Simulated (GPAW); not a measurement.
Two runs for the O K edge of atom 7 in MgCr2O4 (Fd-3m). Run A: GPAW, LDA + U (Cr 3 eV), full core hole (charged cell), 14-atom cell with 5.9 Å between holes, 5×5×5 k points, dipole transitions, Gaussian full width 0.9 eV up to 4 eV, rising linearly to 3.5 eV at 25 eV. Run B has a fault in its input.

Energy from the lowest empty level; intensity scaled to a mean of 1 over the first 20 eV:

| E (eV) | A | B |
| --- | --- | --- |
| -2.0 | 0.00 | 0.00 |
| -1.5 | 0.00 | 0.00 |
| -1.0 | 0.00 | 0.05 |
| -0.5 | 0.10 | 0.69 |
| 0.0 | 0.77 | 1.87 |
| 0.5 | 1.62 | 1.30 |
| 1.0 | 1.23 | 0.76 |
| 1.5 | 0.97 | 1.12 |
| 2.0 | 1.14 | 1.85 |
| 2.5 | 1.30 | 1.02 |
| 3.0 | 0.94 | 0.17 |
| 3.5 | 0.50 | 0.05 |
| 4.0 | 0.67 | 0.26 |
| 4.5 | 1.09 | 0.72 |
| 5.0 | 1.46 | 0.52 |
| 5.5 | 1.28 | 0.15 |
| 6.0 | 0.66 | 0.06 |
| 6.5 | 0.41 | 0.03 |
| 7.0 | 0.64 | 0.10 |
| 7.5 | 1.03 | 0.49 |
| 8.0 | 1.25 | 1.63 |
| 8.5 | 1.43 | 3.24 |
| 9.0 | 1.79 | 3.76 |
| 9.5 | 2.11 | 2.77 |
| 10.0 | 2.02 | 1.89 |
| 10.5 | 1.63 | 1.67 |
| 11.0 | 1.27 | 1.38 |
| 11.5 | 1.04 | 0.83 |
| 12.0 | 0.89 | 0.40 |
| 12.5 | 0.78 | 0.26 |
| 13.0 | 0.69 | 0.31 |
| 13.5 | 0.62 | 0.41 |
| 14.0 | 0.60 | 0.49 |
| 14.5 | 0.63 | 0.59 |
| 15.0 | 0.70 | 0.77 |
| 15.5 | 0.77 | 1.10 |
| 16.0 | 0.83 | 1.50 |
| 16.5 | 0.87 | 1.76 |
| 17.0 | 0.88 | 1.71 |
| 17.5 | 0.84 | 1.37 |
| 18.0 | 0.77 | 0.92 |
| 18.5 | 0.68 | 0.59 |
| 19.0 | 0.61 | 0.44 |
| 19.5 | 0.57 | 0.45 |
| 20.0 | 0.56 | 0.53 |
| 20.5 | 0.58 | 0.62 |
| 21.0 | 0.60 | 0.68 |
| 21.5 | 0.63 | 0.70 |
| 22.0 | 0.65 | 0.68 |
| 22.5 | 0.66 | 0.65 |
| 23.0 | 0.67 | 0.63 |
| 23.5 | 0.67 | 0.60 |
| 24.0 | 0.66 | 0.57 |
| 24.5 | 0.65 | 0.52 |
| 25.0 | 0.64 | 0.46 |
| 25.5 | 0.63 | 0.40 |
| 26.0 | 0.63 | 0.33 |
| 26.5 | 0.64 | 0.27 |
| 27.0 | 0.66 | 0.23 |
| 27.5 | 0.69 | 0.19 |
| 28.0 | 0.72 | 0.17 |
| 28.5 | 0.75 | 0.15 |
| 29.0 | 0.78 | 0.14 |
| 29.5 | 0.82 | 0.14 |

Q: What went wrong in run B?

The spectrum is summed over the zone centre alone. Against the first run the r.m.s. difference is 60 %. The highest intensity below 16 eV goes from 9.7 eV (2.13) to 8.9 eV (3.80). Other settings could leave a like mark; this is the one that was changed.

Wall times of the underlying runs (GPAW, LDA+U, spin-polarised, MgCr2O4, 14 atoms, cutoff 500 eV), all on 4 MPI ranks of Arm Neoverse V2, shared host:

| run | k-mesh | spectrum's k-mesh | empty bands | core hole | wall time |
| --- | --- | --- | --- | --- | --- |
| SCF | 5×5×5 | – | – | – | 4.1 min |
| core-level spectrum | 4×4×4 | 5×5×5 | 109 | FCH | 7 min |
| core-level spectrum (altered settings) | 4×4×4 | 1×1×1 | 109 | FCH | 2.9 min |

[Hosts, paths, dates, database ids (printed as entryN), source tags and the programs' standing remarks are cut or masked in the printed files.]

[Lists of maxima count a maximum above −3 eV only where it reaches 4 % of the highest in the window and stands out from its surroundings by 2 % of it (1.5 % where it reaches 55 %); shoulders and weaker maxima are passed over, and of the rest the first, up to two pre-edge ones and the few strongest are named.]
